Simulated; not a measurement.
# Fermi-contact shifts in Na3CrF6

Aim: the shifts that the unpaired electrons of Cr give to the NMR lines of 23Na and 19F in Na3CrF6 at 330 K.

Method: DFT, PBEsol+U, plane-wave PAW, default files (PAW set soft_2), collinear spin, scalar-relativistic.

**1. The structure**

It takes space group P2_1/c (No. 14, monoclinic). Conventional cell: a = 5.491 Å, b = 5.702 Å, c = 9.601 Å, α = 90.00°, β = 124.50°, γ = 90.00°. Nearest to Cr lie 6 F at 1.91 to 1.92 Å. Nearest to Na lie 6 F at 2.22 to 2.29 Å. Na has 7 F at 2.29 to 2.75 Å nearest. Nearest to F lie 1 Cr at 1.91 Å and 4 Na at 2.22 to 2.75 Å. Nearest to F lie 1 Cr at 1.92 Å and 3 Na at 2.29 to 2.56 Å. Nearest to F lie 1 Cr at 1.92 Å and 3 Na at 2.28 to 2.34 Å. Farther neighbours and most contacts between anions are not listed.

The cell is an entry of the Crystallography Open Database; it need not be the form that is stable at ambient conditions. The atoms were relaxed beforehand at this level of theory at fixed cell, with all moments parallel.

**2. All moments parallel**

The hyperfine field is read from the state with all Cr moments parallel, which stands for the saturated paramagnet. A Hubbard U holds the open shell closer to the ion than the plain functional does, which changes how much spin reaches the ligands.

Contents of input.yaml:

```yaml
crystal:
  lattice:
    - [5.4913, 0.0, 0.0]
    - [0.0, 5.7021, 0.0]
    - [-5.43791875, 0.0, 7.9124515212]
  atoms:
    - { symbol: Cr, position: [0.0, 0.5, 0.5], spin: 3.0 }
    - { symbol: Cr, position: [0.0, 0.0, 0.0], spin: 3.0 }
    - { symbol: Na, position: [0.5, 0.5, 0.0] }
    - { symbol: Na, position: [0.5, 0.0, 0.5] }
    - { symbol: Na, position: [0.2708532981, 0.4428124052, 0.2550799997] }
    - { symbol: Na, position: [0.7291467019, 0.9428124052, 0.2449200003] }
    - { symbol: Na, position: [0.7291467019, 0.5571875948, 0.7449200003] }
    - { symbol: Na, position: [0.2708532981, 0.0571875948, 0.7550799997] }
    - { symbol: F, position: [0.6619975891, 0.6769649103, 0.4479429731] }
    - { symbol: F, position: [0.3380024109, 0.1769649103, 0.0520570269] }
    - { symbol: F, position: [0.3380024109, 0.3230350897, 0.5520570269] }
    - { symbol: F, position: [0.6619975891, 0.8230350897, 0.9479429731] }
    - { symbol: F, position: [0.2374570646, 0.7794826969, 0.570514209] }
    - { symbol: F, position: [0.7625429354, 0.2794826969, 0.929485791] }
    - { symbol: F, position: [0.7625429354, 0.2205173031, 0.429485791] }
    - { symbol: F, position: [0.2374570646, 0.7205173031, 0.070514209] }
    - { symbol: F, position: [0.8895096279, 0.5554125399, 0.2737482176] }
    - { symbol: F, position: [0.1104903721, 0.0554125399, 0.2262517824] }
    - { symbol: F, position: [0.1104903721, 0.4445874601, 0.7262517824] }
    - { symbol: F, position: [0.8895096279, 0.9445874601, 0.7737482176] }
magnetization:
  spin_polarized: true
kpoints:
  mp_grid: { grid: [5, 4, 3] }
scf:
  lower_state_search: "off"
  occupations: { method: fermi_dirac, width: 0.02 }
hamiltonian:
  xc: pbesol
  hubbard: [{ species: Cr, l: d, u_eff: 3.7 }]
output:
  efg:
    contact_densities: true
    quadrupole_moments_barn: { Cr: -0.15, Na: 0.104 }
  forces: false
  write_density: true
  write_potential: true
  elf: true
  volumetric_format: npy
```

The run is started by

```sh
$ dft run input.yaml --threads 4 --pin off --max-ram 16384MiB --backend cpu --events-out ev --progress --plain --runs-dir out
```

Numbers of over 12 decimals in the logs are rounded to 6 here.

The log of the run:

```text
[a pick of lines, long numbers rounded; other set-up, energy and force rows are left out]
Functional definition: PBEsol
Crystal: 20 atoms, lattice volume = 247.754 Å³
Basis set: ecut = 420 eV, 4853 PW (Γ)
Symmetry: 4 space group operations
Magnetic group: BNS 14.75 (UNI 82), of the structure as read, at distance tolerance 6.3e-5 Å
k-points: 24 of 60
Functional: x = pbesol(κ = 0.804, μ = 0.123457), c = pbesol(β = 0.046)
SCF iter   1: F=—  HF=-25192.823287 eV  |F-HF|=—  |Δ(HF+E_count)|=         —  Δρ=1.17e-1 (↑1.17e-1 ↓8.12e-2)  dr2=7.01e1  dr2_m=2.34e0  M=6.000 μB ∫|m|=7.546 μB  β_m=0.30  ethr=3.10e-3  ⟨swp⟩=5.6  Hψ=17772  notcnv=0  defer=109
preconditioner: auto → Resta (q_TF=auto, 2.552 Å⁻¹)  ε∞=3.9  [insulator: Δε(μ)=1.633 eV  Ē_g=13.903 eV  σ=0.020 eV  W_gap=1.00  n_scr=66 (ndim 8)  ℏωp=23.8 eV  f_vac=0.006  D(μ)=0.00/eV (n_scr^D=0)  ε∞_Penn≈3.9]
SCF iter   2: F=—  HF=-25178.687607 eV  |F-HF|=—  |Δ(HF+E_count)|=    1.41e1  Δρ=3.77e-2 (↑3.77e-2 ↓3.50e-2)  dr2=1.03e1  dr2_m=5.12e-1  M=6.000 μB ∫|m|=6.801 μB  β_m=0.30  ethr=3.10e-3  ⟨swp⟩=3.0  Hψ=10402  notcnv=0  defer=816
SCF iter   3: F=—  HF=-25177.605118 eV  |F-HF|=—  |Δ(HF+E_count)|=    1.08e0  Δρ=2.55e-2 (↑2.55e-2 ↓2.34e-2)  dr2=5.30e0  dr2_m=2.64e-1  M=6.000 μB ∫|m|=6.723 μB  β_m=0.64  ethr=3.10e-3  ⟨swp⟩=2.3  Hψ=7056  notcnv=0  defer=824
SCF iter   4: F=—  HF=-25176.803097 eV  |F-HF|=—  |Δ(HF+E_count)|=   8.02e-1  Δρ=6.88e-3 (↑5.63e-3 ↓6.88e-3)  dr2=3.96e-1  dr2_m=4.91e-3  M=6.000 μB ∫|m|=6.491 μB  β_m=0.67  ethr=3.10e-3  ⟨swp⟩=2.8  Hψ=9786  notcnv=0  defer=789
SCF iter   5: F=—  HF=-25176.702138 eV  |F-HF|=—  |Δ(HF+E_count)|=   1.01e-1  Δρ=4.35e-3 (↑4.35e-3 ↓2.53e-3)  dr2=1.01e-1  dr2_m=5.01e-3  M=6.000 μB ∫|m|=6.411 μB  β_m=0.67  ethr=2.39e-4  ⟨swp⟩=2.8  Hψ=7591  notcnv=0  defer=781
SCF iter   6: F=—  HF=-25176.691809 eV  |F-HF|=—  |Δ(HF+E_count)|=   1.03e-2  Δρ=1.75e-3 (↑1.37e-3 ↓1.75e-3)  dr2=2.00e-2  dr2_m=3.85e-4  M=6.000 μB ∫|m|=6.405 μB  β_m=0.71  ethr=6.07e-5  ⟨swp⟩=2.6  Hψ=8540  notcnv=0  defer=773
SCF iter   7: F=—  HF=-25176.695467 eV  |F-HF|=—  |Δ(HF+E_count)|=   3.66e-3  Δρ=4.97e-4 (↑4.38e-4 ↓4.97e-4)  dr2=1.67e-3  dr2_m=6.09e-5  M=6.000 μB ∫|m|=6.395 μB  β_m=0.76  ethr=1.20e-5  ⟨swp⟩=2.2  Hψ=9020  notcnv=0  defer=773
SCF iter   8: F=—  HF=-25176.696548 eV  |F-HF|=—  |Δ(HF+E_count)|=   1.08e-3  Δρ=1.04e-4 (↑1.00e-4 ↓1.04e-4)  dr2=1.28e-4  dr2_m=1.71e-6  M=6.000 μB ∫|m|=6.393 μB  β_m=0.82  ethr=1.00e-6  ⟨swp⟩=2.6  Hψ=8154  notcnv=0  defer=773
SCF iter   9: F=—  HF=-25176.696699 eV  |F-HF|=—  |Δ(HF+E_count)|=   1.51e-4  Δρ=5.02e-5 (↑5.02e-5 ↓4.96e-5)  dr2=2.49e-5  dr2_m=1.72e-7  M=6.000 μB ∫|m|=6.393 μB  β_m=0.91  ethr=7.73e-8  ⟨swp⟩=2.0  Hψ=8273  notcnv=0  defer=773
SCF iter  10: F=—  HF=-25176.696707 eV  |F-HF|=—  |Δ(HF+E_count)|=   8.19e-6  Δρ=3.19e-5 (↑3.19e-5 ↓3.01e-5)  dr2=5.84e-6  dr2_m=4.15e-8  M=6.000 μB ∫|m|=6.393 μB  β_m=0.78  ethr=1.50e-8  ⟨swp⟩=2.0  Hψ=7598  notcnv=0  defer=773
SCF iter  11: F=—  HF=-25176.696707 eV  |F-HF|=—  |Δ(HF+E_count)|=   4.77e-7  Δρ=1.10e-5 (↑1.10e-5 ↓7.92e-6)  dr2=6.64e-7  dr2_m=1.66e-8  M=6.000 μB ∫|m|=6.393 μB  β_m=0.89  ethr=3.52e-9  ⟨swp⟩=2.0  Hψ=7627  notcnv=0  defer=773
SCF iter  12: F=-25176.696707 eV  HF=-25176.696707 eV  |F-HF|=1.34e-8  |Δ(HF+E_count)|=   3.11e-7  Δρ=3.68e-6 (↑3.68e-6 ↓2.74e-6)  dr2=9.67e-8  dr2_m=1.52e-9  M=6.000 μB ∫|m|=6.393 μB  ethr=6.02e-11  ⟨swp⟩=9.9  Hψ=21284  notcnv=0
SCF 1 converged in 12 iterations: F = -25176.696707 eV  dr2 = 9.67e-8
SCF converged after 12 iterations
Magnetization: 6.0000 μB (86.0000 up, 80.0000 down)
Absolute magnetization: 6.4148 μB (∫|ρ↑−ρ↓|, with the PAW one-centre terms)
Per-site moments (μB) at R_I (Å): [(2.402523, 0.789395), (2.402523, 0.789395), (-8.538456261622032e-5, 0.916611), (-8.538456261592886e-5, 0.916611), (0.000547677, 0.945576), (0.000547677, 0.945576), (0.000547677, 0.945576), (0.000547677, 0.945576), (0.00394311, 0.789395), (0.00394311, 0.789395), (0.00394311, 0.789395), (0.00394311, 0.789395), (0.00277286, 0.793277), (0.00277286, 0.793277), (0.00277286, 0.793277), (0.00277286, 0.793277), (0.00248543, 0.792768), (0.00248543, 0.792768), (0.00248543, 0.792768), (0.00248543, 0.792768)]
Free energy (F): -25176.696707 eV
Fermi energy:    5.019650 eV
--- PAW observables at the nuclei: V_zz in 10²¹ V/m², potentials from the cell's mean, atoms counted from 1 ---
  atom   1  Cr V_zz =    -0.365982   η = 0.4503   by run symmetry: allowed   C_q = +1.3274 MHz
            electrostatic potential = -2851.410514 V   contact ρ = 76138.713922 e/Å³   contact ρ_s (e/Å³): all electrons -2.786537, valence +2.991463
  atom   2  Cr V_zz =    -0.365982   η = 0.4503   by run symmetry: allowed   C_q = +1.3274 MHz
            electrostatic potential = -2851.410514 V   contact ρ = 76138.713922 e/Å³   contact ρ_s (e/Å³): all electrons -2.786537, valence +2.991463
  atom   3  Na V_zz =    -0.412996   η = 0.3934   by run symmetry: allowed   C_q = -1.0386 MHz
            electrostatic potential = -977.326095 V   contact ρ = 5875.874309 e/Å³   contact ρ_s (e/Å³): all electrons +0.000447, valence +0.000110
  atom   4  Na V_zz =    -0.412996   η = 0.3934   by run symmetry: allowed   C_q = -1.0386 MHz
            electrostatic potential = -977.326095 V   contact ρ = 5875.874309 e/Å³   contact ρ_s (e/Å³): all electrons +0.000447, valence +0.000110
  atom   5  Na V_zz =    -0.656871   η = 0.5088   by run symmetry: allowed   C_q = -1.6518 MHz
            electrostatic potential = -976.881196 V   contact ρ = 5875.643500 e/Å³   contact ρ_s (e/Å³): all electrons +0.020147, valence +0.019561
  atom   6  Na V_zz =    -0.656871   η = 0.5088   by run symmetry: allowed   C_q = -1.6518 MHz
            electrostatic potential = -976.881196 V   contact ρ = 5875.643500 e/Å³   contact ρ_s (e/Å³): all electrons +0.020147, valence +0.019561
  atom   7  Na V_zz =    -0.656871   η = 0.5088   by run symmetry: allowed   C_q = -1.6518 MHz
            electrostatic potential = -976.881196 V   contact ρ = 5875.643500 e/Å³   contact ρ_s (e/Å³): all electrons +0.020147, valence +0.019561
  atom   8  Na V_zz =    -0.656871   η = 0.5088   by run symmetry: allowed   C_q = -1.6518 MHz
            electrostatic potential = -976.881196 V   contact ρ = 5875.643500 e/Å³   contact ρ_s (e/Å³): all electrons +0.020147, valence +0.019561
  atom   9  F  V_zz =    +7.872044   η = 0.0622   by run symmetry: allowed
            electrostatic potential = -735.038201 V   contact ρ = 3108.819934 e/Å³   contact ρ_s (e/Å³): all electrons -0.040322, valence -0.035150
  atom  10  F  V_zz =    +7.872044   η = 0.0622   by run symmetry: allowed
            electrostatic potential = -735.038201 V   contact ρ = 3108.819934 e/Å³   contact ρ_s (e/Å³): all electrons -0.040322, valence -0.035150
  atom  11  F  V_zz =    +7.872044   η = 0.0622   by run symmetry: allowed
            electrostatic potential = -735.038201 V   contact ρ = 3108.819934 e/Å³   contact ρ_s (e/Å³): all electrons -0.040322, valence -0.035150
  atom  12  F  V_zz =    +7.872044   η = 0.0622   by run symmetry: allowed
            electrostatic potential = -735.038201 V   contact ρ = 3108.819934 e/Å³   contact ρ_s (e/Å³): all electrons -0.040322, valence -0.035150
  atom  13  F  V_zz =    +8.185799   η = 0.0865   by run symmetry: allowed
            electrostatic potential = -735.091509 V   contact ρ = 3108.826928 e/Å³   contact ρ_s (e/Å³): all electrons -0.039535, valence -0.036750
  atom  14  F  V_zz =    +8.185799   η = 0.0865   by run symmetry: allowed
            electrostatic potential = -735.091509 V   contact ρ = 3108.826928 e/Å³   contact ρ_s (e/Å³): all electrons -0.039535, valence -0.036750
  atom  15  F  V_zz =    +8.185799   η = 0.0865   by run symmetry: allowed
            electrostatic potential = -735.091509 V   contact ρ = 3108.826928 e/Å³   contact ρ_s (e/Å³): all electrons -0.039535, valence -0.036750
  atom  16  F  V_zz =    +8.185799   η = 0.0865   by run symmetry: allowed
            electrostatic potential = -735.091509 V   contact ρ = 3108.826928 e/Å³   contact ρ_s (e/Å³): all electrons -0.039535, valence -0.036750
  atom  17  F  V_zz =    +7.948789   η = 0.1592   by run symmetry: allowed
            electrostatic potential = -735.045864 V   contact ρ = 3108.761985 e/Å³   contact ρ_s (e/Å³): all electrons -0.039954, valence -0.037878
  atom  18  F  V_zz =    +7.948789   η = 0.1592   by run symmetry: allowed
            electrostatic potential = -735.045864 V   contact ρ = 3108.761985 e/Å³   contact ρ_s (e/Å³): all electrons -0.039954, valence -0.037878
  atom  19  F  V_zz =    +7.948789   η = 0.1592   by run symmetry: allowed
            electrostatic potential = -735.045864 V   contact ρ = 3108.761985 e/Å³   contact ρ_s (e/Å³): all electrons -0.039954, valence -0.037878
  atom  20  F  V_zz =    +7.948789   η = 0.1592   by run symmetry: allowed
            electrostatic potential = -735.045864 V   contact ρ = 3108.761985 e/Å³   contact ρ_s (e/Å³): all electrons -0.039954, valence -0.037878
--- Band table (eV; the first three rows and the last of 48) ---
  k-point 0 ↑: bands = ["-68.6647", "-68.6647", "-45.3857", "-45.3842", "-45.3838", "-45.3829", "-45.0230", "-45.0230", "-40.1249", "-40.1248", "-40.1147", "-40.1147", "-40.0980", "-40.0980", "-18.5437", "-18.5144", "-18.3417", "-18.3365", "-18.1830", "-18.1821", "-18.1609", "-18.1574", "-18.0709", "-18.0467", "-18.0250", "-17.9834", "-17.4800", "-17.4760", "-17.4741", "-17.4471", "-17.4383", "-17.4268", "-17.4147",  [...]
  k-point 1 ↑: bands = ["-68.6647", "-68.6647", "-45.3850", "-45.3841", "-45.3839", "-45.3837", "-45.0230", "-45.0230", "-40.1249", "-40.1249", "-40.1147", "-40.1147", "-40.0980", "-40.0980", "-18.5567", "-18.5429", "-18.3110", "-18.3034", "-18.2192", "-18.2085", "-18.1601", "-18.1545", "-18.0482", "-18.0415", "-17.9994", "-17.9844", "-17.4761", "-17.4748", "-17.4706", "-17.4433", "-17.4419", "-17.4360", "-17.4036",  [...]
  k-point 2 ↑: bands = ["-68.6647", "-68.6647", "-45.3854", "-45.3842", "-45.3841", "-45.3833", "-45.0230", "-45.0230", "-40.1249", "-40.1249", "-40.1147", "-40.1147", "-40.0980", "-40.0980", "-18.5688", "-18.5624", "-18.3084", "-18.2756", "-18.2224", "-18.1825", "-18.1431", "-18.1228", "-18.0864", "-18.0514", "-18.0405", "-17.9882", "-17.4708", "-17.4584", "-17.4477", "-17.4473", "-17.4139", "-17.4030", "-17.4010",  [...]
  k-point 23 ↓: bands = ["-65.6207", "-65.6207", "-45.3832", "-45.3832", "-45.3809", "-45.3809", "-45.0225", "-45.0225", "-37.1621", "-37.1621", "-37.1476", "-37.1476", "-37.1069", "-37.1069", "-18.5322", "-18.5322", "-18.2832", "-18.2832", "-18.2155", "-18.2155", "-18.1099", "-18.1099", "-18.0436", "-18.0436", "-17.9522", "-17.9522", "-17.4626", "-17.4626", "-17.4468", "-17.4468", "-17.4287", "-17.4287", "-17.3867", [...]
Occupation matrices written to <dir>
```

Run time: 26 s. Hardware: 4 threads of Arm Neoverse V2, shared host; peak memory 1.6 GiB.

The cell holds 6.00 μB on 2 Cr, so S = 1.50. The contact field is B = (2μ₀/3) μB ρ_s, 7.769 T for 1 e/Å³, and A_iso = γB/(2πS) sums over all ions. The valence part leaves out the polarisation of the shells that the files keep in the core (H has none; for Li and Na most or all inner electrons count as valence):

```csv
site,atom,atoms in cell,links to Cr,field (T),valence part (T),A_iso (MHz)
Na(1),3,2,6 Cr through links of 140 to 146° (6),0.00347,8.5e-4,0.0261
Na(2),5,4,"4 Cr through links of 81 to 89° (2), 93 to 98° (3), 103 to 109° (2) and 126° (1)",0.157,0.152,1.18
F(1),9,4,bonded to 1 Cr at 1.91 Å,-0.313,-0.273,-8.37
F(2),13,4,bonded to 1 Cr at 1.92 Å,-0.307,-0.286,-8.21
F(3),17,4,bonded to 1 Cr at 1.92 Å,-0.310,-0.294,-8.29
```

Spin density in the bc plane at fractional x = 0.237, with atoms of Na and F within 0.2 Å of it.

Ten even steps from '0' (-3.10 × 1e-2 e/Å³) to '9' (9.55 × 1e-2 e/Å³), each cell a mean:
```
3222222222222233
2222222222222222
2222222222222222
2222222222222222
2222222222222222
2222223322222222
2222222222222222
2222222333222222
2222223565323322
2222224796303322
2222201586202322
2222201354323322
2222222233222222
2222222222222222
2222222222222222
2222222222222222
2222222222222222
3322222222222222
2222222222222222
3222222222222223
6432222222232236
9532222222240148
7301222222240147
4201222222232235
```
Columns run along b (5.7 Å), rows up along c (9.6 Å). Atoms in or near the plane, at fractional coordinates: Na at (0.44, 0.26), Na at (0.06, 0.76), F at (0.78, 0.57), F at (0.72, 0.07).

(Part 1 of 2 ends here.)

[Logs are printed without paths, hosts, clocks, repeated set-up lines and the standing remarks that a program may print on its own settings, such as how far it seeks lower states.]

[Hosts, paths, dates, database ids (printed as entryN), source tags and the programs' standing remarks are cut or masked in the printed files.]
